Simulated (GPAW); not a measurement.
# Near-edge structure at the B K edge of Sc on a Y site in YB2Ir3, part 2 of 3

What would an atomic-resolution core-loss or X-ray measurement see at and around this defect? System: Sc on a Y site in YB2Ir3.

GPAW 26.7.0; X-ray absorption from dipole matrix elements to empty bands, plane-wave PAW PBE.

So far. Step 3 (Ground state of the crystal): The mesh shows no gap, so the system is treated as a metal and the core electron is put at the Fermi level (neutral cell). Step 5 (Spectrum with XCH, Sc atom 10): The program stopped, so this step gives no result.

### Step 6. Reference energy of the cell

Level of this step: plane-wave PAW DFT, PBE, self-consistent field (GPAW).

The absorbing element, whose data set is made anew, changes for the next run, so it gets a reference energy of its own.

scf.py reads:

```python
import numpy as np
from ase import Atoms
from ase.parallel import parprint, paropen
from gpaw import GPAW, PW, FermiDirac, Mixer, MixerDif, setup_paths
from gpaw.test import gen
setup_paths.insert(0, '.')
gen('B', name='nch1s', xcname='PBE', corehole=(1, 0, 0), write_xml=True)
from gpaw.mpi import world
world.barrier()

atoms = Atoms('Ir9ScY2B6',
    cell=[[5.43689306, 0, 3.15025615],
     [-2.71844653, 4.70848751, 3.15025615],
     [-2.71844653, -4.70848751, 3.15025615]],
    scaled_positions=[[0.3288217, 0.3284771, 0.8301678],
     [0.6714152, 0.6696298, 0.1685267],
     [0.0007589, 0.0000772, 0.5006787],
     [0.0002793, 0.4983414, 0.9997167],
     [0.3294104, 0.8300965, 0.3293358],
     [0.672009, 0.168676, 0.6707956],
     [0.5001205, 0.9988871, 0.99989],
     [0.8305042, 0.3267194, 0.3270854],
     [0.1705628, 0.6725063, 0.6729458],
     [0.9983452, 0.0009779, 0.0001914],
     [0.3304723, 0.3302926, 0.330129],
     [0.6711053, 0.6685645, 0.6685446],
     [0.9998672, 0.3364401, 0.66383],
     [0.3339632, 0.6650209, 0.0015509],
     [0.6657312, 0.9986194, 0.3347893],
     [0.3349323, 0.0009518, 0.6654003],
     [0.6637451, 0.3338605, 0.9993158],
     [0.9999333, 0.6648644, 0.3352901]],
    pbc=True)
atoms.calc = calc = GPAW(legacy_gpaw=True, mode=PW(400, force_complex_dtype=True), xc='PBE', setups={13: 'nch1s'},
    kpts={'size': (3, 3, 3), 'gamma': True}, occupations=FermiDirac(0.1),
    charge=0, mixer=Mixer(0.1, 5, 50), maxiter=150,
    convergence={'density': 0.0001, 'eigenstates': 1e-6}, txt='scf.txt')
energy = atoms.get_potential_energy() + calc.get_reference_energy()
ef = calc.get_fermi_level()
out = dict(energy=energy, fermi=ef, forces=atoms.get_forces().tolist())
parprint(f'all-electron energy {energy:.4f} eV, Fermi level {ef:.4f} eV')
ev = np.array([[calc.get_eigenvalues(k, s) for k in range(len(calc.get_ibz_k_points()))] for s in range(calc.get_number_of_spins())])
out['homo'], out['lumo'], out['counts'] = ev[ev < ef].max(), ev[ev > ef].min(), sorted(set((ev < ef).sum((0, 2)).tolist()))
out['filled'] = (ev[:, 0] < ef).sum(1).tolist()
import json
with paropen('out.json', 'w') as f:
    json.dump(out, f)
```

Command:

```sh
$ OMP_NUM_THREADS=1 mpirun -n 4 gpaw python scf.py
```

Numbers of over 12 decimals in the logs are rounded to 6 here.

What it wrote:

```text
Input parameters:
  convergence: {density: 0.0001,
                eigenstates: 1e-06}
  kpts: {gamma: True,
         size: (3, 3, 3)}
  maxiter: 150
  mixer: {backend: pulay,
          beta: 0.1,
          method: separate,
          nmaxold: 5,
          weight: 50}
  mode: {ecut: 400.0,
         force_complex_dtype: True,
         name: pw}
  occupations: {fixmagmom: False,
                name: fermi-dirac,
[...]
2s(2) :    -0.347030     1.005232
*s    :     0.652970
2p(1) :    -0.132526     0.982729
*p    :     0.867474
*d    :     0.000000
--------------------------------

Diagonalizing with gridspacing h=0.050

state   all-electron     PAW
-------------------------------
2s:      -0.347030    -0.347449
2p:      -0.132526    -0.132867
*d:                    0.040435
*f:                    0.071313
-------------------------------
all-electron energy -4569502.2710 eV, Fermi level 11.8579 eV
[key lines of the parts left out:]
Converged after 17 iterations.
Dipole moment: (0.185291, 0.265646, 0.018631) |e|*Ang
Free energy:   -150.147656
Fermi level: 11.85788
```

The job ended after 92 s (4 MPI ranks of Arm Neoverse V1, shared host; peak memory 0.37 GiB).

Reference energy: -4569502.271 eV with the cores included.

### Step 7. Spectrum with XCH, B atom 14

The holes are 6.3 Å apart. The excited electron is kept in the cell, where it fills the lowest empty states and screens the hole. After the field has converged, empty bands are computed with the density fixed and the dipole matrix elements are summed.

The absorber has 2 Ir at 2.19 Å, 2 Ir at 2.22 Å and 2 Ir at 2.24 Å (distorted trigonal prismatic; 3.2 Å from the defect atom).

xas.py reads:

```python
import numpy as np
from ase import Atoms
from ase.parallel import parprint, paropen
from gpaw import GPAW, PW, FermiDirac, Mixer, MixerDif, setup_paths
from gpaw.test import gen
setup_paths.insert(0, '.')
gen('B', name='fch1s', xcname='PBE', corehole=(1, 0, 1), write_xml=True)
from gpaw.mpi import world
world.barrier()

atoms = Atoms('Ir9ScY2B6',
    cell=[[5.43689306, 0, 3.15025615],
     [-2.71844653, 4.70848751, 3.15025615],
     [-2.71844653, -4.70848751, 3.15025615]],
    scaled_positions=[[0.3288217, 0.3284771, 0.8301678],
     [0.6714152, 0.6696298, 0.1685267],
     [0.0007589, 0.0000772, 0.5006787],
     [0.0002793, 0.4983414, 0.9997167],
     [0.3294104, 0.8300965, 0.3293358],
     [0.672009, 0.168676, 0.6707956],
     [0.5001205, 0.9988871, 0.99989],
     [0.8305042, 0.3267194, 0.3270854],
     [0.1705628, 0.6725063, 0.6729458],
     [0.9983452, 0.0009779, 0.0001914],
     [0.3304723, 0.3302926, 0.330129],
     [0.6711053, 0.6685645, 0.6685446],
     [0.9998672, 0.3364401, 0.66383],
     [0.3339632, 0.6650209, 0.0015509],
     [0.6657312, 0.9986194, 0.3347893],
     [0.3349323, 0.0009518, 0.6654003],
     [0.6637451, 0.3338605, 0.9993158],
     [0.9999333, 0.6648644, 0.3352901]],
    pbc=True)
atoms.calc = calc = GPAW(legacy_gpaw=True, mode=PW(400, force_complex_dtype=True), xc='PBE', setups={13: 'fch1s'},
    kpts={'size': (3, 3, 3), 'gamma': True}, occupations=FermiDirac(0.1),
    charge=-1, mixer=Mixer(0.1, 5, 50), maxiter=150,
    convergence={'density': 0.0001, 'eigenstates': 1e-6}, txt='scf.txt')
energy = atoms.get_potential_energy() + calc.get_reference_energy()
ef = calc.get_fermi_level()
out = dict(energy=energy, fermi=ef, forces=atoms.get_forces().tolist())
parprint(f'all-electron energy {energy:.4f} eV, Fermi level {ef:.4f} eV')
ev = np.array([[calc.get_eigenvalues(k, s) for k in range(len(calc.get_ibz_k_points()))] for s in range(calc.get_number_of_spins())])
out['homo'], out['lumo'], out['counts'] = ev[ev < ef].max(), ev[ev > ef].min(), sorted(set((ev < ef).sum((0, 2)).tolist()))
out['filled'] = (ev[:, 0] < ef).sum(1).tolist()

from ase.units import Ha
from gpaw.xas import dipole_matrix_elements
nb = int(calc.get_number_of_electrons() / 2) + 174
top, nb = nb, nb + 8 + nb // 12
nscf = calc.fixed_density(kpts={'size': (4, 4, 4), 'gamma': True}, nbands=nb,
    convergence={'bands': top, 'eigenstates': 5e-3}, maxiter=60, txt='nscf.txt')
cell = atoms.cell.array
ops = [cell.T @ U.T @ np.linalg.inv(cell.T) for U in nscf.wfs.kd.symmetry.op_scc]
E = np.arange(-6, 28, 0.1)
fwhm = np.interp(E, [4, 25], [0.9, 3.5])
Y, X, zero, highest = 0, 0, 1e9, 1e9
for spin in range(nscf.get_number_of_spins()):
    wfs = nscf.wfs
    mine = wfs.bd.get_slice()  # this rank's bands
    A = dipole_matrix_elements(wfs.setups[13])
    eps = np.zeros((wfs.kd.nibzkpts, nb))
    d = np.zeros((3, A.shape[1], wfs.kd.nibzkpts, nb), complex)
    for kpt in wfs.kpt_u:
        if kpt.s == spin and 13 in kpt.P_ani:
            eps[kpt.k, mine] = kpt.eps_n * Ha
            d[:, :, kpt.k, mine] = (kpt.weight * wfs.nspins / 2) ** 0.5 * np.inner(A, kpt.P_ani[13])
    world.sum(eps)
    world.sum(d)
    T = np.einsum('amkn,bmkn->abkn', d, d.conj()).real
    T = sum(np.einsum('ai,ijkn,bj->abkn', R, T, R) for R in ops) / len(ops)
    empty = eps > ef
    zero, highest = min(zero, eps[empty].min()), min(highest, eps[:, top - 1].min())
    lines = [(eps, T, empty)] if spin == 0 else lines + [(eps, T, empty)]
for eps, T, empty in lines:
    f = np.einsum('aakn->akn', T).reshape(3, -1)
    x = eps.ravel() - zero
    w = np.interp(x, E, fwhm) / 2.35482
    g = np.exp(-0.5 * ((E[:, None] - x) / w) ** 2) / (w * (2 * np.pi) ** 0.5)
    Y = Y + (f * empty.ravel()) @ g.T
    X = X + (f * ~empty.ravel()) @ g.T
out.update(E=E.round(2).tolist(), xas=Y.tolist(), xes=X.tolist(), zero=zero, valid=highest - zero, nk=len(eps), nb=nb)
for i in range(0, len(E), 10):
    parprint(f'{E[i]:7.2f}', *(f'{v:10.3e}' for v in Y[:, i]))
import json
with paropen('out.json', 'w') as f:
    json.dump(out, f)
```

Command:

```sh
$ OMP_NUM_THREADS=1 mpirun -n 4 gpaw python xas.py
```

What it wrote:

```text
Input parameters:
  charge: -1
  convergence: {density: 0.0001,
                eigenstates: 1e-06}
  kpts: {gamma: True,
         size: (3, 3, 3)}
  maxiter: 150
  mixer: {backend: pulay,
          beta: 0.1,
          method: separate,
          nmaxold: 5,
          weight: 50}
  mode: {ecut: 400.0,
         force_complex_dtype: True,
         name: pw}
  occupations: {fixmagmom: False,
                name: fermi-dirac,
                width: 0.1}
  setups: {13: fch1s}
  xc: PBE

Initialize ...

[... PAW data sets ...]

Reference energy: -4569145.158072  # eV

Spin-paired calculation

[... convergence settings ...]
Symmetries present (total): 1
  [... symmetry matrices ...]

27 k-points: 3 x 3 x 3 Monkhorst-Pack grid
14 k-points in the irreducible part of the Brillouin zone
       k-points in crystal coordinates                weights
   0:     0.00000000    0.00000000    0.00000000          1/27
   1:     0.00000000    0.00000000    0.33333333          2/27
   2:     0.00000000    0.33333333   -0.33333333          2/27
   3:     0.00000000    0.33333333    0.00000000          2/27
   4:     0.00000000    0.33333333    0.33333333          2/27
   5:     0.33333333   -0.33333333   -0.33333333          2/27
   6:     0.33333333   -0.33333333    0.00000000          2/27
   7:     0.33333333   -0.33333333    0.33333333          2/27
   8:     0.33333333    0.00000000   -0.33333333          2/27
   9:     0.33333333    0.00000000    0.00000000          2/27
          ...
  13:     0.33333333    0.33333333    0.33333333          2/27

Wave functions: Plane wave expansion
  Cutoff energy: 400.000 eV
  Number of coefficients (min, max): 4378, 4417
  Pulay-stress correction: 0.000000 eV/Ang^3 (de/decut=0.000000)
  Using FFTW library
  Wavefunction extrapolation:
    Improved wavefunction reuse through dual PAW basis

Occupation numbers: Fermi-Dirac:
  width: 0.1000  # eV

Eigensolver
   Davidson(niter=2)

Densities:
  Coarse grid: 30*30*30 grid
  Fine grid: 60*60*60 grid
  Total Charge: 0.000000

Density mixing:
  Method: separate
  Backend: pulay
  Linear mixing parameter: 0.1
  old densities: 5
  Width of damping distribution: 1.1
  Damping of long wavelength oscillations: 50

[... Hamiltonian set-up ...]
Number of atoms: 18
Number of atomic orbitals: 171
Number of bands in calculation: 117
Number of valence electrons: 187
Bands to converge: occupied

... initialized

Initializing position-dependent things.

Density initialized from atomic densities
Creating initial wave functions:
  117 bands from LCAO basis set

            Ir       B
                   Y      B
                 Ir     IB
            Ir   B
                     B    Ir
        Ir    Ir     Ir         Sc
                   Y
                 B

              Ir

Atomic positions and initial magnetic moments

Positions:
   0 Ir    -1.361946   -2.362204    4.685901    ( 0.0000,  0.0000,  0.0000)
   1 Ir     1.371929    2.359438    4.755538    ( 0.0000,  0.0000,  0.0000)
   2 Ir    -1.357152   -2.357076    1.579900    ( 0.0000,  0.0000,  0.0000)
   3 Ir    -4.070872   -2.360719    4.720147    ( 0.0000,  0.0000,  0.0000)
   4 Ir    -1.360886    2.357826    4.690236    ( 0.0000,  0.0000,  0.0000)
   5 Ir     1.371582   -2.364224    4.761551    ( 0.0000,  0.0000,  0.0000)
   6 Ir    -2.714467   -0.004722    7.872168    ( 0.0000,  0.0000,  0.0000)
[...]
15 B      0.009549   -3.128547    3.154302    ( 0.0000,  0.0000,  0.0000)
  16 B     -0.015457   -3.133288    6.290814    ( 0.0000,  0.0000,  0.0000)
  17 B      2.717664    1.551796    6.300789    ( 0.0000,  0.0000,  0.0000)

Unit cell:
           periodic     x           y           z      points  spacing
  1. axis:    yes    5.436893    0.000000    3.150256    30     0.2058
  2. axis:    yes   -2.718447    4.708488    3.150256    30     0.2058
  3. axis:    yes   -2.718447   -4.708488    3.150256    30     0.2058

  Lengths:   6.283623   6.283623   6.283623
  Angles:   97.064201  97.064201  97.064201

Effective grid spacing dv^(1/3) = 0.2077

iter:   1  -177.815151
iter:   2  -166.487382   -0.60  -1.25
iter:   3  -163.097433   -1.10  -1.37
iter:   4  -162.617303   -1.54  -1.53
iter:   5  -162.664698   -2.06  -1.65
iter:   6  -162.822227   -1.95  -1.79
iter:   7  -162.865060   -2.54  -2.30
iter:   8  -162.872900c  -3.02  -2.59
iter:   9  -162.864950c  -3.29  -2.62
iter:  10  -162.863485c  -3.88  -3.08
iter:  11  -162.863103c  -4.78  -3.35
iter:  12  -162.862755c  -5.17  -3.39
iter:  13  -162.862562c  -5.17  -3.47
iter:  14  -162.862585c  -5.99  -3.63
iter:  15  -162.862660c  -5.77  -3.70
iter:  16  -162.862675c  -6.91c -4.17c

Converged after 16 iterations.

Dipole moment: (0.180661, 0.363659, -0.029386) |e|*Ang

Energy contributions relative to reference atoms: (reference = -4569145.158072)

Kinetic:       +107.493309
Potential:     -105.982892
External:        +0.000000
XC:            -161.683642
Entropy (-ST):   -0.241759
Local:           -2.568572
SIC:             +0.000000
--------------------------
Free energy:   -162.983554
Extrapolated:  -162.862675

Showing only first 2 kpts
 Kpt  Band  Eigenvalues  Occupancy
  0    91     11.32835    1.99490
  0    92     11.63387    1.89713
  0    93     11.87274    1.25706
  0    94     12.58274    0.00279

  1    91     11.31449    1.99556
  1    92     11.43242    1.98564
  1    93     11.89562    1.14749
[...]
Fermi level: 11.92533

No gap
No difference between direct/indirect transitions

Forces in eV/Ang:
  0 Ir   -0.34120    0.12263    0.13808
  1 Ir   -0.31653    0.24245   -0.14219
  2 Ir    0.13585   -0.04216    0.00476
  3 Ir    0.27739    0.21617    0.21646
  4 Ir    0.32355    0.14403   -0.30684
  5 Ir   -0.06930   -0.05791    0.04432
  6 Ir   -0.01060   -0.35573   -0.21888
[...]
15 B     0.03486    0.10646    0.02418
 16 B     0.06865   -0.00927    0.02944
 17 B    -0.08265   -0.09627   -0.02314
Scalar-relativistic atomic PBE calculation for B (Boron, Z=5)
Core hole in 1s state (1s occupation: 1.0)
300 radial gridpoints.
|------------------------------------------------|
|------------------------------------------------|
[... the atom generator's iteration count ...]

Energy contributions:
-------------------------
Kinetic:      +16.923827
XC:            -2.446370
Potential:    -31.470903
-------------------------
Total:        -16.993446

state      eigenvalue         ekin         rmax
-----------------------------------------------
1s^1.0 :    -8.619813    12.014061        0.202
2s^2.0 :    -0.872538     1.686908        1.272
2p^1.0 :    -0.649578     1.535951        1.118
-----------------------------------------------
(units: Bohr and Hartree)

Generating PAW setup
Kinetic energy of the core from tauc = 12.018096
Cutoffs:
rc(s)=1.200
rc(p)=1.200
rc(d)=1.200
rc(vbar)=1.080
rc(comp)=1.200
rc(nct)=1.200

Kinetic energy of the core states: 12.014061
Charge: 1.0
Core electrons: 1.0
Valence electrons: 3.0
Pseudo-core charge: 0.035742
Shape function alpha=6.944
Pseudo-electron charge 3.043936
state    eigenvalue         norm
--------------------------------
2s(2) :    -0.872538     1.031866
*s    :     0.127462
2p(1) :    -0.649578     0.944462
*p    :     0.350422
*d    :     0.000000
--------------------------------

Diagonalizing with gridspacing h=0.050

state   all-electron     PAW
-------------------------------
2s:      -0.872538    -0.873275
2p:      -0.649578    -0.650581
*d:                   -0.077574
*f:                   -0.014711
-------------------------------
all-electron energy -4569308.0207 eV, Fermi level 11.9253 eV
[...]
25.00  2.276e-04  2.274e-04  1.463e-04
  26.00  2.294e-04  2.234e-04  1.850e-04
  27.00  2.313e-04  2.234e-04  2.215e-04
```

Elapsed: 6.9 min, on 4 MPI ranks; peak memory 0.74 GiB.

The B K spectrum, B atom 14, excited-electron core hole (neutral cell) (energy from the lowest empty level; intensity scaled to a mean of 1 over the first 20 eV):

```tsv
E (eV)	isotropic	ε ∥ x	ε ∥ y	ε ∥ z
-2.0	0.00	0.00	0.00	0.00
-1.5	0.00	0.00	0.00	0.00
-1.0	0.00	0.00	0.00	0.00
-0.5	0.09	0.07	0.09	0.11
0.0	0.53	0.44	0.48	0.66
0.5	1.00	0.92	0.94	1.13
1.0	1.50	1.72	1.61	1.16
1.5	1.99	2.52	2.27	1.19
2.0	1.75	2.18	1.90	1.16
2.5	1.54	2.00	1.65	0.96
3.0	1.59	2.12	1.85	0.79
3.5	1.66	2.05	2.03	0.89
4.0	1.69	1.79	1.94	1.35
4.5	1.40	1.29	1.55	1.37
5.0	1.16	1.19	1.45	0.85
5.5	1.11	1.22	1.35	0.75
6.0	1.12	1.14	1.23	0.99
6.5	1.15	1.05	1.13	1.26
7.0	1.06	0.90	0.95	1.32
7.5	0.92	0.72	0.71	1.33
8.0	0.90	0.64	0.63	1.45
8.5	1.01	0.71	0.74	1.58
9.0	1.19	0.86	0.88	1.84
9.5	1.33	0.94	0.92	2.14
10.0	1.26	0.84	0.82	2.13
10.5	1.04	0.67	0.66	1.79
11.0	0.84	0.56	0.56	1.39
11.5	0.74	0.56	0.57	1.08
12.0	0.74	0.65	0.67	0.90
12.5	0.79	0.76	0.79	0.81
13.0	0.80	0.80	0.83	0.76
13.5	0.75	0.76	0.77	0.70
14.0	0.67	0.70	0.69	0.62
14.5	0.62	0.68	0.64	0.53
15.0	0.60	0.69	0.64	0.47
15.5	0.62	0.73	0.68	0.43
16.0	0.64	0.77	0.73	0.42
16.5	0.67	0.81	0.77	0.43
17.0	0.69	0.83	0.79	0.45
17.5	0.68	0.81	0.77	0.47
18.0	0.64	0.75	0.71	0.47
18.5	0.58	0.67	0.63	0.45
19.0	0.51	0.57	0.55	0.41
19.5	0.44	0.48	0.49	0.37
20.0	0.39	0.42	0.44	0.32
20.5	0.36	0.39	0.43	0.28
21.0	0.35	0.38	0.43	0.24
21.5	0.34	0.38	0.43	0.22
22.0	0.35	0.39	0.44	0.20
22.5	0.35	0.40	0.45	0.20
23.0	0.35	0.41	0.45	0.20
23.5	0.36	0.42	0.45	0.21
24.0	0.37	0.43	0.45	0.23
24.5	0.38	0.44	0.45	0.25
25.0	0.39	0.45	0.44	0.29
25.5	0.40	0.45	0.44	0.32
26.0	0.42	0.45	0.44	0.36
26.5	0.43	0.45	0.43	0.40
27.0	0.44	0.45	0.44	0.43
27.5	0.46	0.46	0.45	0.47
```

Main maxima below 24 eV (height): 1.6 eV (2.00), 3.8 eV (1.71), 6.4 eV (1.15), 9.6 eV (1.34), 12.8 eV (0.80) and 17.1 eV (0.69). A K edge sees empty p states on the absorber.

The total-energy difference is 194.25 eV. One term is added: -5.59 eV, since the hole is spin-paired here and a spin-polarised one costs that much less in the free atom (computed apart). The photon energy is then 188.66 eV. The functional leaves an error of a few eV in such absolute values.

(Part 2 of 3 ends here.)

[Banner, clock and machine lines of the logs are left out without a mark of their own.]

[Logs are printed without paths, hosts, clocks, repeated set-up lines and the standing remarks that a program may print on its own settings, such as how far it seeks lower states.]

[Hosts, paths, dates, database ids (printed as entryN), source tags and the programs' standing remarks are cut or masked in the printed files.]

[Lists of maxima count a maximum above −3 eV only where it reaches 4 % of the highest in the window and stands out from its surroundings by 2 % of it (1.5 % where it reaches 55 %); shoulders and weaker maxima are passed over, and of the rest the first, up to two pre-edge ones and the few strongest are named.]
